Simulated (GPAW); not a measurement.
**A GW chain in GPAW: BaO (Fm-3m)**

Wanted: ground state, empty states, screening and self-energy for BaO (Fm-3m).

Program: GPAW 26.7.0. Level of theory: PBE and many-body steps on it, plane waves. Results are calculated unless marked as measured.

The database entry behind the starting cell differs from later determinations by our own check (about 0.7 % short), so it need not match the best structure at ambient conditions.

**1. The starting structure**

Symmetry: Fm-3m, No. 225, cubic system. Conventional cell: a = 5.500 Å, b = 5.500 Å, c = 5.500 Å, α = 90.00°, β = 90.00°, γ = 90.00°. Nearest to Ba lie 6 O at 2.75 Å. Nearest to O lie 6 Ba at 2.75 Å. Farther neighbours and most contacts between anions are not listed.

The cell and positions come from the Crystallography Open Database and are kept as given unless a step says otherwise. Spin-orbit coupling is left out unless a step names it.

**2. Ground state**

This step: GPAW 26.7.0; DFT, PBE, plane waves, PAW.

The ground-state density comes first.

Contents of run.py:

```python
import json
import numpy as np
from gpaw.mpi import world
from ase import Atoms
from gpaw import GPAW, PW, FermiDirac

atoms = Atoms(['Ba', 'O'],
    cell=[[0.0000000000, 2.7500000000, 2.7500000000],
      [2.7500000000, 0.0000000000, 2.7500000000],
      [2.7500000000, 2.7500000000, 0.0000000000]],
    scaled_positions=[[0.0000000000, 0.0000000000, 0.0000000000],
      [0.5000000000, 0.5000000000, 0.5000000000]],
    pbc=(True, True, True))
calc = GPAW(mode=PW(600),
    xc='PBE',
    kpts={'size': (8, 8, 8), 'gamma': True},
    occupations=FermiDirac(0.001),
    nbands=-7,
    convergence={'density': 1e-6, 'bands': -3},
    maxiter=100,
    txt='gs.txt')
atoms.calc = calc
res = {'energy': atoms.get_potential_energy()}
kpts = calc.get_ibz_k_points()
res['kpts'] = kpts
res['eigenvalues'] = [calc.get_eigenvalues(kpt=k) for k in range(len(kpts))]
res['n_electrons'] = calc.get_number_of_electrons()
calc.write('gs.gpw')

if world.rank == 0:
    with open('result.json', 'w') as f:
        json.dump(res, f, default=lambda x: x.tolist())
```

Started as:

```
$ mpirun -n 4 gpaw python run.py
```

The program printed:

```text
__  _  _
 | _ |_)|_||  |
 |__||  | ||/\| - 26.7.0

Input parameters:
  mode=PW(ecut=600.0),
  convergence={'density': 1e-06, 'bands': -3},
  kpts=MonkhorstPack(size=(8, 8, 8), gamma=True),
  maxiter=100,
  nbands=-7,
  occupations=Occupations(name='fermi-dirac', width=0.001, fixmagmom=False),
  xc=XC(name='PBE')
  [... matrices ...]
Diagonalizing LCAO Hamiltonian
Converting LCAO to pw mode

                O

       Ba

Atoms  # Å, Bohr magnetons
|   | symbol |        x |        y |        z |    initial magnetic moments |
| 0 |     Ba | 0.000000 | 0.000000 | 0.000000 | ( 0.0000,  0.0000,  0.0000) |
| 1 |      O | 2.750000 | 2.750000 | 2.750000 | ( 0.0000,  0.0000,  0.0000) |

Unit cell  # Å
| periodic |        x |        y |        z |  lengths |    angles |
|      yes | 0.000000 | 2.750000 | 2.750000 | 3.889087 | 60.000000 |
|      yes | 2.750000 | 0.000000 | 2.750000 | 3.889087 | 60.000000 |
|      yes | 2.750000 | 2.750000 | 0.000000 | 3.889087 | 60.000000 |

Number of symmetries: 48
Symmetry operations  # r_c * U_cc + t_c -> r_c
|    | kind |            matrix            |
|  0 |  σ   |  1, 0, 0,  1, 0,-1,  1,-1, 0 |
|  1 |  C2  |  1, 0, 0,  1,-1, 0,  1, 0,-1 |
|  2 |  E   |  1, 0, 0,  0, 1, 0,  0, 0, 1 |
|  3 |  σ   |  1, 0, 0,  0, 0, 1,  0, 1, 0 |
|  4 |  C4  |  1, 0,-1,  1, 0, 0,  1,-1, 0 |
|  5 |  S6  |  1, 0,-1,  1,-1, 0,  1, 0, 0 |
|  6 |  σ   |  1, 0,-1,  0, 1,-1,  0, 0,-1 |
|  7 |  C3  |  1, 0,-1,  0, 0,-1,  0, 1,-1 |
|  8 |  S6  |  1,-1, 0,  1, 0, 0,  1, 0,-1 |
|  9 |  C4  |  1,-1, 0,  1, 0,-1,  1, 0, 0 |
| 10 |  C3  |  1,-1, 0,  0,-1, 1,  0,-1, 0 |
| 11 |  σ   |  1,-1, 0,  0,-1, 0,  0,-1, 1 |
| 12 |  σ   |  0, 1, 0,  1, 0, 0,  0, 0, 1 |
| 13 |  C4  |  0, 1, 0,  0, 1,-1, -1, 1, 0 |
| 14 |  C3  |  0, 1, 0,  0, 0, 1,  1, 0, 0 |
| 15 |  S6  |  0, 1, 0, -1, 1, 0,  0, 1,-1 |
| 16 |  C2  |  0, 1,-1,  1, 0,-1,  0, 0,-1 |
| 17 |  σ   |  0, 1,-1,  0, 1, 0, -1, 1, 0 |
| 18 |  S4  |  0, 1,-1,  0, 0,-1,  1, 0,-1 |
| 19 |  C4  |  0, 1,-1, -1, 1, 0,  0, 1, 0 |
| 20 |  C3  |  0, 0, 1,  1, 0, 0,  0, 1, 0 |
| 21 |  σ   |  0, 0, 1,  0, 1, 0,  1, 0, 0 |
| 22 |  S6  |  0, 0, 1,  0,-1, 1, -1, 0, 1 |
| 23 |  C4  |  0, 0, 1, -1, 0, 1,  0,-1, 1 |
| 24 |  S4  |  0, 0,-1,  1, 0,-1,  0, 1,-1 |
| 25 |  C3  |  0, 0,-1,  0, 1,-1,  1, 0,-1 |
| 26 |  C2  |  0, 0,-1,  0,-1, 0, -1, 0, 0 |
| 27 |  S6  |  0, 0,-1, -1, 0, 0,  0,-1, 0 |
| 28 |  S4  |  0,-1, 1,  1,-1, 0,  0,-1, 0 |
| 29 |  C4  |  0,-1, 1,  0, 0, 1, -1, 0, 1 |
| 30 |  C2  |  0,-1, 1,  0,-1, 0,  1,-1, 0 |
| 31 |  σ   |  0,-1, 1, -1, 0, 1,  0, 0, 1 |
| 32 |  C3  |  0,-1, 0,  1,-1, 0,  0,-1, 1 |
| 33 |  S6  |  0,-1, 0,  0, 0,-1, -1, 0, 0 |
| 34 |  S4  |  0,-1, 0,  0,-1, 1,  1,-1, 0 |
| 35 |  C2  |  0,-1, 0, -1, 0, 0,  0, 0,-1 |
| 36 |  C2  | -1, 1, 0,  0, 1, 0,  0, 1,-1 |
| 37 |  S6  | -1, 1, 0,  0, 1,-1,  0, 1, 0 |
| 38 |  S4  | -1, 1, 0, -1, 0, 1, -1, 0, 0 |
| 39 |  C3  | -1, 1, 0, -1, 0, 0, -1, 0, 1 |
| 40 |  S6  | -1, 0, 1,  0, 0, 1,  0,-1, 1 |
| 41 |  C2  | -1, 0, 1,  0,-1, 1,  0, 0, 1 |
| 42 |  C3  | -1, 0, 1, -1, 1, 0, -1, 0, 0 |
| 43 |  S4  | -1, 0, 1, -1, 0, 0, -1, 1, 0 |
| 44 |  C2  | -1, 0, 0,  0, 0,-1,  0,-1, 0 |
| 45 |  i   | -1, 0, 0,  0,-1, 0,  0, 0,-1 |
| 46 |  σ   | -1, 0, 0, -1, 1, 0, -1, 0, 1 |
| 47 |  C2  | -1, 0, 0, -1, 0, 1, -1, 1, 0 |

BZ-sampling:
  Number of BZ points: 512
  Number of IBZ points: 29

  Monkhorst-Pack size: [8, 8, 8]
  Monkhorst-Pack shift: [0.0625, 0.0625, 0.0625]

K-points  # in reciprocal-cell coordinates
|     |                                coordinates |     weight |
|   0 | (  0.00000000,   0.00000000,   0.00000000) | 0.00195312 |
|   1 | (  0.12500000,   0.12500000,   0.00000000) | 0.01171875 |
|   2 | (  0.12500000,   0.12500000,   0.12500000) | 0.01562500 |
|   3 | (  0.25000000,   0.12500000,   0.12500000) | 0.02343750 |
|   4 | (  0.25000000,   0.25000000,   0.00000000) | 0.01171875 |
|   5 | (  0.25000000,   0.25000000,   0.12500000) | 0.04687500 |
|   6 | (  0.25000000,   0.25000000,   0.25000000) | 0.01562500 |
|   7 | (  0.37500000,   0.25000000,  -0.37500000) | 0.04687500 |
|   8 | (  0.37500000,   0.25000000,   0.12500000) | 0.04687500 |
|   9 | (  0.37500000,   0.25000000,   0.25000000) | 0.04687500 |
| ... |                                            |            |
|  28 | (  0.50000000,   0.50000000,   0.50000000) | 0.00781250 |

Plane wave coefficients: 1411
Cutoff: 600.0 eV

Spin-components: 1 (collinear spins)
Bands:           15
Projectors:      11
Spin-degeneracy: 2
Datatype:        complex128

  Storage: CPU
  Wave functions: 9_820_560 bytes (2_455_140 per core)
  Projectors: 14_403_488 bytes (3_600_872 per core)
  [... matrices ...]
Parallelization:
  kpt:    4
  domain: 1
  band:   1

Density:
  Valence electrons: 16.0
  Components: 1
  Grid points: [24 24 24]
  Charge: 0.0  # |e|

Potential:
  Grid points: [24 24 24]

species:
  Ba:
    name:    Barium
    Z:       56.0
    valence: 10
    core:    46
    charge:  0.0  # [|e|]
    compensation charges:
      type: gauss
      rc: 0.37  # [Å]
      lmax: 2
    cutoffs:
      filter: 2.06  # [Å]
      core: 2.33  # [Å]
    projectors
    | kind |    occ | energy [eV] | rcut [Å] |
    |   5s |  2.000 |     -33.644 |    1.164 |
    |   6s |  2.000 |      -3.229 |    1.164 |
    |   5p |  6.000 |     -18.744 |    1.164 |
    |    p |        |       0.000 |    1.164 |
    |    d |        |       0.000 |    1.164 |
    |    d |        |      27.211 |    1.164 |

    Using partial waves for Ba as LCAO basis

  O:
    name:    Oxygen
    Z:       8.0
    valence: 6
    core:    2
    charge:  0.0  # [|e|]
    compensation charges:
      type: gauss
      rc: 0.21  # [Å]
      lmax: 2
    cutoffs:
      filter: 1.17  # [Å]
      core: 0.83  # [Å]
    projectors
    | kind |    occ | energy [eV] | rcut [Å] |
    |   2s |  2.000 |     -23.961 |    0.688 |
    |   2p |  4.000 |      -9.029 |    0.598 |
    |    s |        |       3.251 |    0.688 |
    |    p |        |      18.182 |    0.598 |
    |    d |        |       0.000 |    0.619 |

    Using partial waves for O as LCAO basis

Reference energy: -223318.694812  # eV

eigensolver:
  PPCG
  Converge bands: -3
  niter=2

density mixing:
  MSR1-Mixer
  Pratt-step length: 0.05
  Maximum mixing coefficient: 0.75
  Old densities: 10
  SVD Regularization: 0.005
  Good broyden scale: 1.0
  Trust region scale: 1.0
  Backstep threshold: 4.0
  History deletion threshold: 6.0
  Fourier metric: weight=20.0, sigma=0.015

occupation numbers:
  Fermi-Dirac:
    width: 0.0010  # eV

poisson solver:
  ecut: 4800.0  # eV

xc functional:
  name: PBE with 2 nearest neighbor stencil

Initialization done in: 1.894 s

convergence criteria:
- Maximum integral of absolute [dens]ity change: 1e-06 electrons / valence electron
- Maximum [total energy] change in last 3 cyles: 0.0005 eV / valence electron
- Maximum integral of absolute [eigenst]ate change: 4e-08 eV^2 / valence electron
maximum number of iterations: 100

SCF iterations
|iter     |     time |      energy | eigst |  dens |
|iter:   1|  |  -13.749163 | +2.24 |       |
|iter:   2|  |  -13.173748 | +0.85 | -0.89 |
|iter:   3|  |  -11.950042 | +0.05 | -0.95 |
|iter:   4|  |  -11.911828 | -1.28 | -1.39 |
|iter:   5|  |  -11.913788 | -1.69 | -1.62 |
|iter:   6|  |  -11.912893c| -3.43 | -2.37 |
|iter:   7|  |  -11.913084c| -4.29 | -2.78 |
|iter:   8|  |  -11.913084c| -5.85 | -3.45 |
|iter:   9|  |  -11.913084c| -6.65 | -4.08 |
|iter:  10|  |  -11.913084c| -7.61c| -4.87 |
|iter:  11|  |  -11.913084c| -7.77c| -5.33 |
|iter:  12|  |  -11.913084c| -8.93c| -6.35c|

Converged in 12 steps
SCF loop duration: 3.346 s (0.279 s/step)
Energy contributions relative to reference atoms: (reference = -223318.694812)
  [... matrices ...]
Energy contributions:
  Kinetic:          16.058907
  Coulomb:         -13.154363
  Zero:              0.097767
  External:          0.000000
  Xc:              -14.915396
  Entropy:          -0.000000
  Spinorbit:         0.000000
  ----------------------------
  Free energy:     -11.913084
  Extrapolated:    -11.913084

dipole moment: (-33.283486, -33.283486, -33.283486)  # |e|*Ang

Fermi level: 7.961
Eigenvalues  # (at kpt = [0.000, 0.000, 0.000])
| band index |      eig [eV] | occ [0-2] |
|          0 |       -18.489 |     2.000 |
|          1 |        -7.671 |     2.000 |
|          2 |        -2.991 |     2.000 |
|          3 |        -2.991 |     2.000 |
|          4 |        -2.991 |     2.000 |
|          5 |         6.953 |     2.000 |
|          6 |         6.953 |     2.000 |
|          7 |         6.953 |     2.000 |
|          8 |        11.041 |     0.000 |
|          9 |        12.069 |     0.000 |
|         10 |        12.069 |     0.000 |
|         11 |        12.069 |     0.000 |
|         12 |        14.388 |     0.000 |
|         13 |        14.388 |     0.000 |
|         14 |        17.079 |     0.000 |

Gap: 1.921 eV
Transition (v -> c):
  (s=0, k=24, n=7, [0.50, 0.50, 0.00]) -> (s=0, k=24, n=8, [0.50, 0.50, 0.00])
No difference between direct/indirect transitions
# Writing to gs.gpw (mode='')
  [... matrices ...]
```

Wall time 7 s (4 MPI ranks of Intel Xeon Platinum 8375C at 2.90GHz (Ice Lake), shared host); peak memory 0.67 GiB; 27 s of CPU time.

Numbers from this step:

| Item | Value |
| --- | --- |
| total energy | -11.91 eV |
| gap | 1.921 eV |
| k of the valence top | 0.5, 0.5, 0 |
| k of the conduction bottom | 0.5, 0.5, 0 |
| least direct gap | 1.921 eV |

The gap is direct, at (0.500, 0.500, 0.000).

**3. Bands along the symmetry lines**

Levels along a band path, at the cheap level, show where the edges lie and whether the meshes to come will hold them.

Contents of run.py:

```python
import json
import numpy as np
from gpaw.mpi import world
from gpaw import GPAW

path = [[0.000000, 0.000000, 0.000000],
    [0.062500, 0.000000, 0.062500],
    [0.125000, 0.000000, 0.125000],
    [0.187500, 0.000000, 0.187500],
    [0.250000, 0.000000, 0.250000],
    [0.312500, 0.000000, 0.312500],
    [0.375000, 0.000000, 0.375000],
    [0.437500, 0.000000, 0.437500],
    [0.500000, 0.000000, 0.500000],
    [0.515625, 0.031250, 0.515625],
    [0.531250, 0.062500, 0.531250],
    [0.546875, 0.093750, 0.546875],
    [0.562500, 0.125000, 0.562500],
    [0.578125, 0.156250, 0.578125],
    [0.593750, 0.187500, 0.593750],
    [0.609375, 0.218750, 0.609375],
    [0.625000, 0.250000, 0.625000],
    [0.375000, 0.375000, 0.750000],
    [0.328125, 0.328125, 0.656250],
    [0.281250, 0.281250, 0.562500],
    [0.234375, 0.234375, 0.468750],
    [0.187500, 0.187500, 0.375000],
    [0.140625, 0.140625, 0.281250],
    [0.093750, 0.093750, 0.187500],
    [0.046875, 0.046875, 0.093750],
    [0.000000, 0.000000, 0.000000],
    [0.062500, 0.062500, 0.062500],
    [0.125000, 0.125000, 0.125000],
    [0.187500, 0.187500, 0.187500],
    [0.250000, 0.250000, 0.250000],
    [0.312500, 0.312500, 0.312500],
    [0.375000, 0.375000, 0.375000],
    [0.437500, 0.437500, 0.437500],
    [0.500000, 0.500000, 0.500000],
    [0.500000, 0.468750, 0.531250],
    [0.500000, 0.437500, 0.562500],
    [0.500000, 0.406250, 0.593750],
    [0.500000, 0.375000, 0.625000],
    [0.500000, 0.343750, 0.656250],
    [0.500000, 0.312500, 0.687500],
    [0.500000, 0.281250, 0.718750],
    [0.500000, 0.250000, 0.750000],
    [0.500000, 0.218750, 0.718750],
    [0.500000, 0.187500, 0.687500],
    [0.500000, 0.156250, 0.656250],
    [0.500000, 0.125000, 0.625000],
    [0.500000, 0.093750, 0.593750],
    [0.500000, 0.062500, 0.562500],
    [0.500000, 0.031250, 0.531250],
    [0.500000, 0.000000, 0.500000]]
calc = GPAW('gs.gpw').fixed_density(kpts=path,
    symmetry='off',
    nbands=18,
    convergence={'bands': 14},
    txt='bands.txt')
res = {}
kpts = calc.get_ibz_k_points()
res['kpts'] = kpts
res['eigenvalues'] = [calc.get_eigenvalues(kpt=k) for k in range(len(kpts))]
res['n_electrons'] = calc.get_number_of_electrons()

if world.rank == 0:
    with open('result.json', 'w') as f:
        json.dump(res, f, default=lambda x: x.tolist())
```

Started as:

```
$ mpirun -n 4 gpaw python run.py
```

The program printed:

```text
Diagonalizing LCAO Hamiltonian
Converting LCAO to pw mode
convergence criteria:
- Maximum integral of absolute [eigenst]ate change: 4e-08 eV^2 / valence electron
maximum number of iterations: 100

SCF iterations
|iter     |     time |      energy | eigst |  dens |
|iter:   1|  |             | +2.47 |       |
|iter:   2|  |             | +1.31 |       |
|iter:   3|  |             | -0.00 |       |
|iter:   4|  |             | -1.78 |       |
|iter:   5|  |             | -3.72 |       |
|iter:   6|  |             | -5.56 |       |
|iter:   7|  |             | -7.20 |       |
|iter:   8|  |             | -8.00c|       |
SCF steps: 8
  __  _  _
 | _ |_)|_||  |
 |__||  | ||/\| - 26.7.0

Input parameters:
  mode=PW(ecut=600.0),
  convergence={'bands': 14},
  gpts=array([24, 24, 24]),
  kpts=KPoints(kpts=array([[0.      , 0.      , 0.      ],
         [0.0625  , 0.      , 0.0625  ],
         [0.125   , 0.      , 0.125   ],
         [0.1875  , 0.      , 0.1875  ],
[...]
[0.515625, 0.03125 , 0.515625],
[...]
[0.546875, 0.09375 , 0.546875],
[...]
[0.578125, 0.15625 , 0.578125],
[...]
[0.609375, 0.21875 , 0.609375],
[...]
[0.328125, 0.328125, 0.65625 ],
[...]
[0.234375, 0.234375, 0.46875 ],
[...]
[0.140625, 0.140625, 0.28125 ],
[...]
[0.046875, 0.046875, 0.09375 ],
[...]
[0.5     , 0.0625  , 0.5625  ],
         [0.5     , 0.03125 , 0.53125 ],
         [0.5     , 0.      , 0.5     ]])),
  maxiter=100,
  nbands=18,
  occupations=Occupations(name='fermi-dirac', width=0.001, fixmagmom=False),
  parallel={},
  symmetry=Symmetry(point_group=False, time_reversal=False),
  xc=XC(name='PBE')
  [... matrices ...]
timing:  # [seconds]
  Total: 0.035  # ━━━━━━━━━━━━━━━━━━━━━━━━━━━━━━━━━━━━━━━━━━━━━━━━━━━━━━━━━━━
```

The job ended after 6.6 s (4 MPI ranks; peak memory 0.71 GiB).

Numbers from this step:

```
gap                        : 1.921 eV
k of the valence top       : 0.5, 0, 0.5
k of the conduction bottom : 0.5, 0, 0.5
least direct gap           : 1.921 eV
```

The gap is 1.921 eV, as in the run before at this level.

Electronic bands along the path, in eV, zero at the top of the highest filled band; v1 is the highest filled band, c1 the lowest empty one:

```
    point      v4     v3     v2     v1    c1    c2    c3    c4
        Γ  -10.38  -0.43  -0.43  -0.43  3.66  4.68  4.68  4.68
  halfway  -10.66  -1.43  -0.41  -0.41  2.94  5.34  6.95  6.95
        X  -10.99  -0.21  -0.21   0.00  1.92  6.07  9.00  9.46
  halfway  -10.95  -0.46  -0.39  -0.04  2.33  6.40  8.00  9.20
        U  -10.82  -0.99  -0.81  -0.16  3.39  6.60  7.11  8.68
jump to K  -10.82  -0.99  -0.81  -0.16  3.39  6.60  7.11  8.68
  halfway  -10.41  -1.63  -1.37  -0.49  4.32  5.71  5.82  6.89
        Γ  -10.38  -0.43  -0.43  -0.43  3.66  4.68  4.68  4.68
  halfway  -10.44  -1.38  -1.06  -1.06  4.45  5.77  5.77  5.91
        L  -10.50  -2.07  -1.58  -1.58  4.96  7.23  7.23  8.23
  halfway  -10.49  -1.62  -0.98  -0.92  4.86  5.47  7.93  7.98
        W  -10.44  -1.42  -0.23  -0.23  4.60  4.60  6.95  9.89
  halfway  -10.72  -0.85  -0.27  -0.08  2.70  6.57  7.08  9.41
        X  -10.99  -0.21  -0.21   0.00  1.92  6.07  9.00  9.46
```

The electronic bands as a text plot (rows in eV, shown from -8.0 to 7.0 only):

```
    6.7 |+    ++       ++++   +++     ++     +++  +++     +++++
    6.1 |    +  +++++++       +++++         +++      +      +  ++
    5.4 |  ++ ++           +++  +++++      +          +    +
    4.8 |++  +              ++++   +++++++++ ++++++++++++++
    4.2 | +++              +    ++++++   ++++              +
    3.6 |++  +            +           +++                   +
    2.9 |     ++         +                                   +
    2.3 |       +++   +++                                     ++
    1.7 |          +++                                          +
    1.1 |
    0.4 |
   -0.2 |********************************               *********
   -0.8 | ***   ***     ***        ***  *****         **     **
   -1.4 |    ***           ********         *****************
   -2.1 |                                      ******
   -2.7 |
   -3.3 |
   -3.9 |
   -4.6 |
   -5.2 |
   -5.8 |
   -6.4 |
   -7.1 |
   -7.7 |
         Γ           X  U|K            Γ         L        W     X
```

**4. Empty states on the mesh, 4×4×4 mesh, 141 bands**

The sums over transitions need many empty states on a uniform mesh; this step solves for them.

Contents of run.py:

```python
import json
import numpy as np
from gpaw.mpi import world
from gpaw import GPAW

calc = GPAW('gs.gpw').fixed_density(kpts={'size': (4, 4, 4), 'gamma': True},
    parallel={'domain': 1, 'band': 1},
    txt='nscf.txt')
calc.diagonalize_full_hamiltonian(nbands=141)
calc.write('full.gpw', mode='all')
res = {}
kpts = calc.get_ibz_k_points()
res['kpts'] = kpts
res['eigenvalues'] = [calc.get_eigenvalues(kpt=k) for k in range(len(kpts))]
res['n_electrons'] = calc.get_number_of_electrons()

if world.rank == 0:
    with open('result.json', 'w') as f:
        json.dump(res, f, default=lambda x: x.tolist())
```

Started as:

```
$ mpirun -n 4 gpaw python run.py
```

The program printed:

```text
Diagonalizing LCAO Hamiltonian
Converting LCAO to pw mode
convergence criteria:
- Maximum integral of absolute [eigenst]ate change: 4e-08 eV^2 / valence electron
maximum number of iterations: 100

SCF iterations
|iter     |     time |      energy | eigst |  dens |
|iter:   1|  |             | +2.14 |       |
|iter:   2|  |             | +0.85 |       |
|iter:   3|  |             | -0.29 |       |
[...]
|iter:   8|  |             | -6.13 |       |
|iter:   9|  |             | -7.13 |       |
|iter:  10|  |             | -7.86c|       |
SCF steps: 10
  __  _  _
 | _ |_)|_||  |
 |__||  | ||/\| - 26.7.0

Input parameters:
  mode=PW(ecut=600.0),
  convergence={'density': 1e-06, 'bands': -3},
  gpts=array([24, 24, 24]),
  kpts=MonkhorstPack(size=(4, 4, 4), gamma=True),
  maxiter=100,
  nbands=15,
  occupations=Occupations(name='fermi-dirac', width=0.001, fixmagmom=False),
  parallel={'domain': 1, 'band': 1},
  xc=XC(name='PBE')
Matrix size: 1411x1411
# Writing to full.gpw (mode='all')
  [... matrices ...]

timing:  # [seconds]
  Total: 3.583  # ━━━━━━━━━━━━━━━━━━━━━━━━━━━━━━━━━━━━━━━━━━━━━━━━━━━━━━━━━━━
```

The job ended after 7.9 s (4 MPI ranks; peak memory 1.1 GiB; 31 s of CPU time).

This step gave:

```yaml
gap: 1.921 eV
k_of_the_valence_top: 0.5, 0.5, 0
k_of_the_conduction_bottom: 0.5, 0.5, 0
least_direct_gap: 1.921 eV
k_points_computed: 8
lowest_point_of_the_top_converged_band_above_the_valence_top: 113.0401 eV
```

On this mesh the gap is 1.921 eV.

[end of part 1 of 2]

[Paths, hosts, dates, memory and timing lines, banners, echoed tables and standing remarks are left out of the program output.]

[Logs are printed without paths, hosts, clocks, repeated set-up lines and the standing remarks that a program may print on its own settings, such as how far it seeks lower states.]

[Runs of the session that timed out or met a known fault of the program may be left out.]

[Hosts, paths, dates, database ids (printed as entryN), source tags and the programs' standing remarks are cut or masked in the printed files.]
